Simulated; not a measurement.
# Charge state +2 of V_Se in ZnSe (F-43m)

How does the lattice of ZnSe (F-43m) respond to V_Se at charge +2, and which states lie at the filling edge? The model is a cell of 36 host atoms with 1 Se taken out.

Calculated with an electronic-structure code; plane-wave PAW DFT, r2SCAN; relaxation and single points of a defect supercell at fixed charge in a uniform background.

## 1. Starting point

The cell holds 35 atoms: 18 Zn and 17 Se. Cell: a = 8.011 Å, b = 12.017 Å, c = 12.017 Å, α = 60.0°, β = 60.0°, γ = 60.0°. It derives from ZnSe (space group F-43m). Nearest the centre at fractional (0.625, 0.417, 0.417): Zn28 at 2.45 Å, Zn32 at 2.45 Å, Zn9 at 2.45 Å, Zn27 at 2.45 Å, Se29 at 4.01 Å, Se33 at 4.01 Å, Se12 at 4.01 Å, Se31 at 4.01 Å. The cell carries charge +2.

Structure file:

```xyz
35
Lattice="0.0000 5.6649 5.6649 8.4973 0.0000 8.4973 8.4973 8.4973 0.0000" Properties=species:S:1:pos:R:3 pbc="T T T"
Zn    0.0000    0.0000    0.0000
Se    1.4162    1.4162    1.4162
Zn    2.8324    2.8324    0.0000
Se    4.2487    4.2487    1.4162
Zn    5.6649    5.6649    0.0000
Se    7.0811    7.0811    1.4162
Zn    2.8324    0.0000    2.8324
Se    4.2487    1.4162    4.2487
Zn    5.6649    2.8324    2.8324
Se    7.0811    4.2487    4.2487
Zn    8.4973    5.6649    2.8324
Se    9.9135    7.0811    4.2487
Zn    5.6649    0.0000    5.6649
Se    7.0811    1.4162    7.0811
Zn    8.4973    2.8324    5.6649
Se    9.9135    4.2487    7.0811
Zn   11.3298    5.6649    5.6649
Se   12.7460    7.0811    7.0811
Zn    0.0000    2.8324    2.8324
Se    1.4162    4.2487    4.2487
Zn    2.8324    5.6649    2.8324
Se    4.2487    7.0811    4.2487
Zn    5.6649    8.4973    2.8324
Se    7.0811    9.9135    4.2487
Zn    2.8324    2.8324    5.6649
Se    4.2487    4.2487    7.0811
Zn    5.6649    5.6649    5.6649
Zn    8.4973    8.4973    5.6649
Se    9.9135    9.9135    7.0811
Zn    5.6649    2.8324    8.4973
Se    7.0811    4.2487    9.9135
Zn    8.4973    5.6649    8.4973
Se    9.9135    7.0811    9.9135
Zn   11.3298    8.4973    8.4973
Se   12.7460    9.9135    9.9135
```

Known beforehand: the electronic dielectric constant, 7.48, and the static one, 10.54, computed on the host (DFPT, PBEsol, on the r2SCAN cell), and a cell off the functional's own equilibrium shifts the ionic part.

The cell's shortest repeat is 8.0 Å.

## 2. Relaxing the atoms, r2SCAN

Random displacements of about 0.05 Å break the site symmetry at the start, so that the relaxation can reach a distorted minimum if there is one. Forces are taken at one point at (¼, ¼, ¼). The cell holds 2 electrons fewer than the neutral one, with a uniform background that keeps it neutral on the whole.

Contents of qp2.relax/input.yaml:

```yaml
crystal:
  lattice:
    - [0.0, 2.8324425, 2.8324425]
    - [2.8324425, 0.0, 2.8324425]
    - [2.8324425, 2.8324425, 0.0]
  atoms:
    - { symbol: Zn, position: [0.0, 0.0, 0.0] }
    - { symbol: Se, position: [0.25, 0.25, 0.25] }
  supercell: [2, 3, 3]
  defects: [{ vacancy: 27 }]
total_charge: 2
basis:
  ecutwfc: 500
  xc_grid: 2
hamiltonian:
  xc: r2scan
  pseudopotentials: { kind: paw, paw: { folder: soft_1 } }
kpoints:
  mp_grid: { grid: [1, 1, 1], shift: [0.25, 0.25, 0.25] }
scf:
  occupations: { method: fixed }
  max_iter: 60
output:
  forces: true
  charged_corrections: { epsilon: 7.48, static_epsilon: 10.54 }
relax:
  f_tol: 0.02
  max_steps: 80
  random_displacement: { amplitude: 0.05, seed: 7618 }
checkpoint:
  write: "../qp2.relax.run"
  compress: false
  write_wavefunctions: true
  write_every: 100000
```

Started as:

```console
> dft run input.yaml --threads 8 --pin off --max-ram 15073MiB --backend cpu --events-out ev --progress --plain --runs-dir out
```

Numbers of over 12 decimals in the logs are rounded to 6 here.

The log of the run:

```text
[... repeated set-up lines and file paths are left out, and long positions are rounded to six places ...]
Engine: dft, aarch64-unknown-linux-gnu
Pseudopotentials: kind: paw
Pseudopotential: Zn, paw, valence charge 12, recommended cutoff 500 eV (meta_gga), soft_1/Zn.paw
Pseudopotential: Se, paw, valence charge 16, recommended cutoff 500 eV (meta_gga), soft_1/Se.paw
Functional definition: r2SCAN
  parameter k0 = 0.174
  parameter k1 = 0.065
  parameter a1 = 4.9479
  exchange = r2scan_x(k0 = k0, k1 = k1, a1 = a1)
  correlation = r2scan_c
Crystal: 35 atoms, lattice volume = 818.061 Å³
Basis set: ecut = 500 eV, 20687 PW (Γ), exchange–correlation on 120×180×180 points (8 copies of the dense FFT grid, shifted against one another)
Bands: 292, of which v1, the nominal top of the filled ones, is band 243 counted from 1 (242 counted from 0)
Symmetry: 1 space group operations
k-points: 1
Non-local potential: Zn, projectors of the file, l = 0: 2, l = 1: 2, l = 2: 3, l = 3: 1
Non-local potential: Se, projectors of the file, l = 0: 2, l = 1: 2, l = 2: 3, l = 3: 1
PAW form: soft (Blöchl's): semilocal exchange-correlation on the pseudo side does not see the compensation charge
PAW frozen core: Zn, regenerated for the run's functional (the file was generated under x = pbe(κ = 0.804, μ = 0.219515), c = pbe(β = 0.066725))
PAW frozen core: Se, regenerated for the run's functional (the file was generated under x = pbe(κ = 0.804, μ = 0.219515), c = pbe(β = 0.066725))
PAW one-centre angular grid: Zn, 590 points (default); XC on 160 Gauss nodes
PAW one-centre angular grid: Se, 590 points (default); XC on 160 Gauss nodes
Initial density: superposition of atomic densities (chi_scale 0.1, normalization cell, long waves kept (reshape's long-wave potential 0.22 eV rms))
Initial wavefunctions: pseudopotential atomic-orbital guess
Functional: x = r2scan, c = r2scan; τ floored in thin density (d = 2e-4 eV/Å³)
SCF iter   1: F=—  HF=-153037.941012 eV  |F-HF|=—  |Δ(HF+E_count)|=         —  Δρ=8.42e-2  dr2=3.21e1  dr2_τ=1.23e-1  ethr=3.10e-3  ⟨swp⟩=5.0  Hψ=976  notcnv=0  defer=46
preconditioner: auto → Resta (q_TF=auto, 2.501 Å⁻¹)  ε∞=4.3  [insulator: Δε(μ)=0.868 eV  Ē_g=12.771 eV  n_scr=214 (ndim 8)  ℏωp=23.1 eV  f_vac=0.073  ε∞_Penn≈4.3]
SCF iter   2: F=—  HF=-153029.487071 eV  |F-HF|=—  |Δ(HF+E_count)|=    8.45e0  Δρ=1.73e-2  dr2=2.26e0  dr2_τ=6.28e-2  ethr=3.10e-3  ⟨swp⟩=2.0  Hψ=470  notcnv=0  defer=45
SCF iter   3: F=—  HF=-153028.818190 eV  |F-HF|=—  |Δ(HF+E_count)|=   6.69e-1  Δρ=1.36e-2  dr2=1.32e0  dr2_τ=7.72e-3  ethr=4.66e-4  ⟨swp⟩=3.0  Hψ=392  notcnv=0  defer=47
SCF iter   4: F=—  HF=-153028.854688 eV  |F-HF|=—  |Δ(HF+E_count)|=   3.65e-2  Δρ=5.72e-3  dr2=1.81e-1  dr2_τ=1.40e-3  ethr=2.72e-4  ⟨swp⟩=3.0  Hψ=469  notcnv=0  defer=47
SCF iter   5: F=—  HF=-153028.934414 eV  |F-HF|=—  |Δ(HF+E_count)|=   7.97e-2  Δρ=2.26e-3  dr2=3.08e-2  dr2_τ=2.01e-4  ethr=3.72e-5  ⟨swp⟩=3.0  Hψ=388  notcnv=0  defer=47
SCF iter   6: F=—  HF=-153028.925846 eV  |F-HF|=—  |Δ(HF+E_count)|=   8.57e-3  Δρ=1.17e-3  dr2=6.67e-3  dr2_τ=5.15e-5  ethr=6.33e-6  ⟨swp⟩=3.0  Hψ=392  notcnv=0  defer=47
SCF iter   7: F=—  HF=-153028.925921 eV  |F-HF|=—  |Δ(HF+E_count)|=   7.50e-5  Δρ=2.20e-4  dr2=4.33e-4  dr2_τ=5.99e-6  ethr=1.37e-6  ⟨swp⟩=2.0  Hψ=467  notcnv=0  defer=47
SCF iter   8: F=—  HF=-153028.926245 eV  |F-HF|=—  |Δ(HF+E_count)|=   3.24e-4  Δρ=8.87e-5  dr2=5.91e-5  dr2_τ=7.08e-7  ethr=8.90e-8  ⟨swp⟩=2.0  Hψ=408  notcnv=0  defer=47
SCF iter   9: F=-153028.926253 eV  HF=-153028.926262 eV  |F-HF|=8.94e-6  |Δ(HF+E_count)|=   1.72e-5  Δρ=3.68e-5  dr2=8.40e-6  dr2_τ=1.26e-7  ethr=2.06e-9  ⟨swp⟩=4.0  Hψ=1025  notcnv=0
SCF 1 converged in 9 iterations: F = -153028.926253 eV  dr2 = 8.40e-6
  greatest PAW one-centre occupation: 1.000 electrons in one spin orbital (limit 2), on the Se atom at site 7 (counted from 0), in its partial waves of l = 2
relax step   1: F+E_penalty+E_count = -153028.92625289 eV  Δ(F+E_penalty+E_count) = +0.000e0 eV  max|allowed force component| = 1.174e0 eV/Å  Δτ_max = 0.0000 Å  (9 SCF iters, dr2 threshold 1.00e-5 eV, accepted)
[... the SCF cycles and remarks between the steps are left out from here to the last step ...]
relax step   2: F+E_penalty+E_count = -153030.24043315 eV  Δ(F+E_penalty+E_count) = -1.314e0 eV  max|allowed force component| = 7.565e-1 eV/Å  Δτ_max = 0.1948 Å  (7 SCF iters, dr2 threshold 8.62e-5 eV, accepted)
relax step   3: F+E_penalty+E_count = -153030.86723284 eV  Δ(F+E_penalty+E_count) = -6.268e-1 eV  max|allowed force component| = 3.024e-1 eV/Å  Δτ_max = 0.1949 Å  (8 SCF iters, dr2 threshold 3.58e-5 eV, accepted)
relax step   4: F+E_penalty+E_count = -153031.04524334 eV  Δ(F+E_penalty+E_count) = -1.780e-1 eV  max|allowed force component| = 7.905e-2 eV/Å  Δτ_max = 0.1789 Å  (8 SCF iters, dr2 threshold 1.46e-5 eV, accepted)
relax step   5: F+E_penalty+E_count = -153031.04869151 eV  Δ(F+E_penalty+E_count) = -3.448e-3 eV  max|allowed force component| = 9.729e-2 eV/Å  Δτ_max = 0.0550 Å  (8 SCF iters, dr2 threshold 4.27e-7 eV, accepted)
relax step   6: F+E_penalty+E_count = -153031.05681410 eV  Δ(F+E_penalty+E_count) = -8.123e-3 eV  max|allowed force component| = 2.419e-2 eV/Å  Δτ_max = 0.0160 Å  (7 SCF iters, dr2 threshold 6.47e-7 eV, accepted)
SCF iter   1: F=—  HF=-153031.055461 eV  |F-HF|=—  |Δ(HF+E_count)|=         —  Δρ=3.68e-4  dr2=7.62e-4  dr2_τ=1.26e-3  ethr=2.36e-6  ⟨swp⟩=5.0  Hψ=599  notcnv=0  defer=47
SCF iter   2: F=—  HF=-153031.056765 eV  |F-HF|=—  |Δ(HF+E_count)|=   1.30e-3  Δρ=1.83e-4  dr2=1.07e-4  dr2_τ=2.99e-6  ethr=1.57e-7  ⟨swp⟩=2.0  Hψ=484  notcnv=0  defer=47
SCF iter   3: F=—  HF=-153031.056787 eV  |F-HF|=—  |Δ(HF+E_count)|=   2.28e-5  Δρ=5.78e-5  dr2=1.37e-5  dr2_τ=2.97e-7  ethr=2.19e-8  ⟨swp⟩=2.0  Hψ=389  notcnv=0  defer=42
SCF iter   4: F=—  HF=-153031.056918 eV  |F-HF|=—  |Δ(HF+E_count)|=   1.30e-4  Δρ=1.99e-5  dr2=2.80e-6  dr2_τ=3.37e-8  ethr=2.82e-9  ⟨swp⟩=2.0  Hψ=493  notcnv=0  defer=42
SCF iter   5: F=—  HF=-153031.056917 eV  |F-HF|=—  |Δ(HF+E_count)|=   6.80e-7  Δρ=7.74e-6  dr2=8.38e-7  dr2_τ=6.92e-9  ethr=5.75e-10  ⟨swp⟩=2.0  Hψ=493  notcnv=0  defer=42
SCF iter   6: F=—  HF=-153031.056917 eV  |F-HF|=—  |Δ(HF+E_count)|=   6.08e-8  Δρ=3.40e-6  dr2=1.63e-7  dr2_τ=1.08e-9  ethr=1.72e-10  ⟨swp⟩=2.0  Hψ=493  notcnv=0  defer=42
SCF iter   7: F=-153031.056917 eV  HF=-153031.056917 eV  |F-HF|=2.38e-8  |Δ(HF+E_count)|=   1.40e-8  Δρ=1.44e-6  dr2=2.66e-8  dr2_τ=1.57e-10  ethr=2.06e-11  ⟨swp⟩=4.0  Hψ=1025  notcnv=0
SCF 7 converged in 7 iterations: F = -153031.056917 eV  dr2 = 2.66e-8
relax step   7: F+E_penalty+E_count = -153031.05691702 eV  Δ(F+E_penalty+E_count) = -1.029e-4 eV  max|allowed force component| = 1.429e-2 eV/Å  Δτ_max = 0.0053 Å  (7 SCF iters, accepted)
NSCF: frozen V_eff on 1 k-points
the band table was solved once a step of the walk had ended and its energy, with any forces and stress, was formed, with the checks that follow a solve (1103 applications of the Hamiltonian). They found nothing against the state; [...]
iter 1 solved again at ethr=5.47e-12 eV; its pass at ethr=3.10e-3 eV (dr2=2.66e-8 eV) is discarded
SCF iter   1: F=—  HF=-153031.056917 eV  |F-HF|=—  |Δ(HF+E_count)|=         —  Δρ=1.44e-6  dr2=2.66e-8  dr2_τ=1.58e-10  ethr=5.47e-12  ⟨swp⟩=1.0  Hψ=811  notcnv=0
SCF iter   2: F=-153031.056917 eV  HF=-153031.056917 eV  |F-HF|=1.61e-8  |Δ(HF+E_count)|=   1.09e-8  Δρ=8.74e-7  dr2=1.44e-8  dr2_τ=5.71e-11  ethr=5.47e-12  ⟨swp⟩=3.0  Hψ=680  notcnv=0
SCF 8 converged in 2 iterations: F = -153031.056917 eV  dr2 = 1.44e-8
NSCF: frozen V_eff on 1 k-points
the band table was solved once a step of the walk had ended and its energy, with any forces and stress, was formed, with the checks that follow a solve (819 applications of the Hamiltonian). They found nothing against the state; [...]
SCF converged after 2 iterations
Free energy (F): -153031.056917 eV
Harris-Foulkes:  -153031.056917 eV  (|F-HF|=1.61e-8)
Internal energy: -153031.056917 eV  (E = F + TS)
E sigma→0 (E₀):  -153031.056917 eV
Fermi energy:    5.735860 eV
--- Per-component energies (eV) ---
  E_band       = -7092.246247
  E_kinetic    = 4499.467278
  E_local      = -88670.987256  (includes V_loc(G=0)·N_el)
  E_nonlocal   = 8852.666397
  E_hartree    = 40950.372645
  E_xc         = -2612.296091
  E_vxc        = -2547.612210  (∫ρ·V_xc dr)
  E_paw        = -70902.337999  (= ΣΔE_a)
  E_vpaw       = -11253.941121  (= ΣTr[D̂ρ^β])
  E_aug_tail   = 0.001252  (compensation charges beyond the density's cutoff)
  E_vtau       = 127.420696  (kinetic-family band-sum trace: ∫τ·v_τ [+ j·A + Jᵃ·Aᵃ] dr)
  E_ewald      = -45114.655119
  E_core_change = -33.288024  (= ΣΔE_core)
  E_smearing   = -0.000000  (= −TS)
  E_closure    = -0.000000  (closes the sum)
  E_deformation_potential = 23.721843  (in the stress; not in F)
  Σ components = -153031.056917   (vs F -153031.056917, Δ=0.00e0)
--- Forces (eV/Å), atoms counted from 1 ---
  atom   1  Zn    -0.00055429    -0.00199890    -0.00121807
  atom   2  Se     0.00387200     0.00139581     0.00048381
  atom   3  Zn    -0.00458066    -0.00327292     0.00313481
  atom   4  Se     0.00473835    -0.00068093     0.00681410
  atom   5  Zn    -0.00038902     0.00043170    -0.00026983
  atom   6  Se     0.00094354    -0.00077557    -0.00018691
  atom   7  Zn    -0.00408029     0.00162613    -0.00232583
  atom   8  Se     0.00431178     0.00474182     0.00048912
  atom   9  Zn    -0.01428801    -0.00500149    -0.00711912
  atom  10  Se     0.01048962    -0.00069961    -0.00025315
  atom  11  Zn    -0.00089024     0.00195393    -0.00146416
  atom  12  Se     0.00500894    -0.00159398    -0.00296916
  atom  13  Zn    -0.00189101    -0.00113290    -0.00014387
  atom  14  Se     0.00092318     0.00094336     0.00021190
  atom  15  Zn    -0.00168760    -0.00106587     0.00183188
  atom  16  Se     0.00657285    -0.00289580    -0.00347467
  atom  17  Zn    -0.00047960    -0.00004801    -0.00019742
  atom  18  Se    -0.00057609    -0.00154770    -0.00124945
  atom  19  Zn    -0.00234356    -0.00167375    -0.00015710
  atom  20  Se     0.00020111     0.00337389     0.00198897
  atom  21  Zn    -0.00124291    -0.00377236     0.00229743
  atom  22  Se     0.00656841    -0.00375549     0.00008913
  atom  23  Zn    -0.00037938     0.00008241     0.00047026
  atom  24  Se     0.00588894    -0.00217127     0.00125347
  atom  25  Zn    -0.00165816     0.00072329    -0.00265165
  atom  26  Se     0.00722882     0.00339116    -0.00689585
  atom  27  Zn    -0.01349812     0.00410887     0.00896438
  atom  28  Zn    -0.00976109     0.00629118    -0.00411578
  atom  29  Se     0.00239288     0.00051248     0.00236346
  atom  30  Zn    -0.00157944    -0.00128179     0.00051764
  atom  31  Se     0.00824892     0.00430738    -0.00285180
  atom  32  Zn    -0.01379879    -0.00697635     0.00757463
  atom  33  Se     0.00316350     0.00523859     0.00032725
  atom  34  Zn     0.00078115     0.00171855     0.00175775
  atom  35  Se     0.00220923    -0.00039368    -0.00286269
  max |Σ_I F_I| component: 1.63e-4 eV/Å
--- Charged-cell corrections in eV (Makov–Payne, q = +2.000 e, ε = 10.540) ---
  F (periodic)     = -153031.056917  (uncorrected; the corrections below are reported, never added to it)
  E_corr1          = +0.819295  (monopole, q²α_M/2εL)
  F Makov-Payne    = -153030.237622  (F + E_corr1; no measured alignment; for a localised charge, not one spread in a band: unchecked)
  no potential alignment in this run, which stands beside a crystal: run the host's input off dft write-host-input, and read the two finished runs by dft place-levels (neither reads a slab, a wire or a sheet, whose cell leaves a vacuum)
--- Band table (eV) ---
  k-point 0: bands = ["-42.0269", "-42.0216", "-41.9951", "-41.9723", [... 284 left out ...] "13.4261", "13.4530", "13.5638", "13.6145"]
--- Relaxed structure (7 steps of the walk, 7 accepted, 0 SCFs on fresh bases) ---
  F+E_penalty+E_count = -153031.05691702 eV   max|allowed force component| = 1.429e-2 eV/Å
  atoms:
    - { symbol: Zn, position: [-0.004239, 0.001270, 0.001569] }
    - { symbol: Se, position: [0.129668, 0.081060, 0.081354] }
    - { symbol: Zn, position: [0.002019, -6.552768844508188e-6, 0.327761] }
    - { symbol: Se, position: [0.124853, 0.077652, 0.418617] }
    - { symbol: Zn, position: [0.003575, -0.000394, 0.668712] }
    - { symbol: Se, position: [0.124993, 0.081330, 0.752601] }
    - { symbol: Zn, position: [0.001988, 0.327448, 0.000326] }
    - { symbol: Se, position: [0.124850, 0.418298, 0.077978] }
    - { symbol: Zn, position: [0.081325, 0.312433, 0.312730] }
    - { symbol: Se, position: [0.118431, 0.418661, 0.418966] }
    - { symbol: Zn, position: [0.003293, 0.325417, 0.671129] }
    - { symbol: Se, position: [0.120220, 0.419485, 0.748922] }
    - { symbol: Zn, position: [0.003531, 0.668402, -5.419259610212057e-5] }
    - { symbol: Se, position: [0.124953, 0.752314, 0.081621] }
    - { symbol: Zn, position: [0.003295, 0.670830, 0.325707] }
    - { symbol: Se, position: [0.120275, 0.748606, 0.419750] }
    - { symbol: Zn, position: [-0.001419, 0.669702, 0.669973] }
    - { symbol: Se, position: [0.123192, 0.751519, 0.751843] }
    - { symbol: Zn, position: [0.505033, -0.001476, -0.001167] }
    - { symbol: Se, position: [0.622852, 0.084378, 0.084638] }
    - { symbol: Zn, position: [0.503657, -0.001884, 0.333942] }
    - { symbol: Se, position: [0.628753, 0.079959, 0.419975] }
    - { symbol: Zn, position: [0.494942, -0.002030, 0.670944] }
    - { symbol: Se, position: [0.629186, 0.080703, 0.748980] }
    - { symbol: Zn, position: [0.503667, 0.333664, -0.001593] }
    - { symbol: Se, position: [0.628714, 0.419738, 0.080229] }
    - { symbol: Zn, position: [0.476072, 0.314244, 0.314570] }
    - { symbol: Zn, position: [0.470905, 0.313946, 0.725853] }
    - { symbol: Se, position: [0.629036, 0.419864, 0.748800] }
    - { symbol: Zn, position: [0.494914, 0.670687, -0.001762] }
    - { symbol: Se, position: [0.629149, 0.748700, 0.080976] }
    - { symbol: Zn, position: [0.470922, 0.725554, 0.314269] }
    - { symbol: Se, position: [0.629044, 0.748535, 0.420126] }
    - { symbol: Zn, position: [0.493024, 0.670271, 0.670549] }
    - { symbol: Se, position: [0.626256, 0.750192, 0.750424] }
```

It took 69 s on 8 threads of Arm Neoverse V2, shared host; peak memory 2.3 GiB; 8.6 min of CPU time.

Step by step:

| step | energy less that of the first step (eV) | largest force component (eV/Å) |
| --- | --- | --- |
| 1 | 0.0000 | 1.1742 |
| 2 | -1.3142 | 0.7565 |
| 3 | -1.9410 | 0.3024 |
| 4 | -2.1190 | 0.0791 |
| 5 | -2.1224 | 0.0973 |
| 6 | -2.1306 | 0.0242 |
| 7 | -2.1307 | 0.0143 |

The atoms that moved most (Å, from the sites as typed, ahead of the random displacement, the mean shift of all atoms taken out):

| atom | dx | dy | dz | length |
| --- | --- | --- | --- | --- |
| Zn28 | 0.338 | 0.334 | -0.331 | 0.579 |
| Zn32 | 0.338 | -0.331 | 0.334 | 0.579 |
| Zn9 | -0.353 | 0.282 | 0.282 | 0.532 |
| Zn27 | -0.322 | -0.299 | -0.299 | 0.532 |
| Zn11 | -0.030 | 0.053 | -0.050 | 0.079 |
| Zn15 | -0.030 | -0.050 | 0.052 | 0.078 |
| Zn34 | 0.063 | -0.011 | -0.010 | 0.065 |
| Zn7 | -0.048 | 0.010 | -0.040 | 0.063 |

The relaxed structure:

```xyz
35
Lattice="0.0000 5.6649 5.6649 8.4973 0.0000 8.4973 8.4973 8.4973 0.0000" Properties=species:S:1:pos:R:3 pbc="T T T"
Zn    0.0241   -0.0107   -0.0132
Se    1.3801    1.4258    1.4234
Zn    2.7850    2.7965    0.0114
Se    4.2170    4.2644    1.3671
Zn    5.6789    5.7025    0.0169
Se    7.0862    7.1032    1.3992
Zn    2.7852    0.0140    2.7937
Se    4.2170    1.3699    4.2617
Zn    5.3122    3.1181    3.1155
Se    7.1176    4.2310    4.2284
Zn    8.4680    5.7215    2.7838
Se    9.9283    7.0449    4.2455
Zn    5.6792    0.0195    5.6996
Se    7.0862    1.4014    7.1005
Zn    8.4679    2.7863    5.7189
Se    9.9279    4.2481    7.0425
Zn   11.3837    5.6849    5.6826
Se   12.7746    7.0865    7.0838
Zn   -0.0225    2.8510    2.8484
Se    1.4362    4.2476    4.2454
Zn    2.8216    5.6908    2.8372
Se    4.2481    7.1305    4.2412
Zn    5.6840    8.5050    2.7865
Se    7.0501    9.9286    4.2500
Zn    2.8217    2.8397    5.6885
Se    4.2484    4.2433    7.1282
Zn    5.3432    5.3699    5.3671
Zn    8.8355    8.8354    5.3353
Se    9.9305    9.9262    7.1311
Zn    5.6841    2.7887    8.5027
Se    7.0500    4.2521    9.9260
Zn    8.8357    5.3382    8.8330
Se    9.9305    7.1334    9.9240
Zn   11.3934    8.4908    8.4884
Se   12.7512    9.9243    9.9223
```

The largest force component ends at 0.0143 eV/Å, within the tolerance of 0.02 eV/Å. The energy fell by 2.13 eV, counted from the randomly displaced start.

The atoms nearest to the centre after the run:

| atom | distance (Å) |
| --- | --- |
| Zn27 | 2.981 |
| Zn9 | 2.985 |
| Zn32 | 3.031 |
| Zn28 | 3.034 |
| Se10 | 3.979 |
| Se26 | 4.010 |
| Se22 | 4.012 |
| Se31 | 4.012 |
| Se24 | 4.015 |
| Se16 | 4.016 |
| Se12 | 4.019 |
| Se33 | 4.025 |
| Se29 | 4.027 |
| Se8 | 4.038 |
| Se4 | 4.040 |

[end of part 1 of 2]

[Logs are printed without paths, hosts, clocks, repeated set-up lines and the standing remarks that a program may print on its own settings, such as how far it seeks lower states.]

[Hosts, paths, dates, database ids (printed as entryN), source tags and the programs' standing remarks are cut or masked in the printed files.]

[A defect's name tells the site on which it was built; relaxed atoms can leave that site.]

[For some hosts the program warned that the k-mesh of the response run may be too coarse for force constants and the static dielectric constant; such warnings are not shown here.]
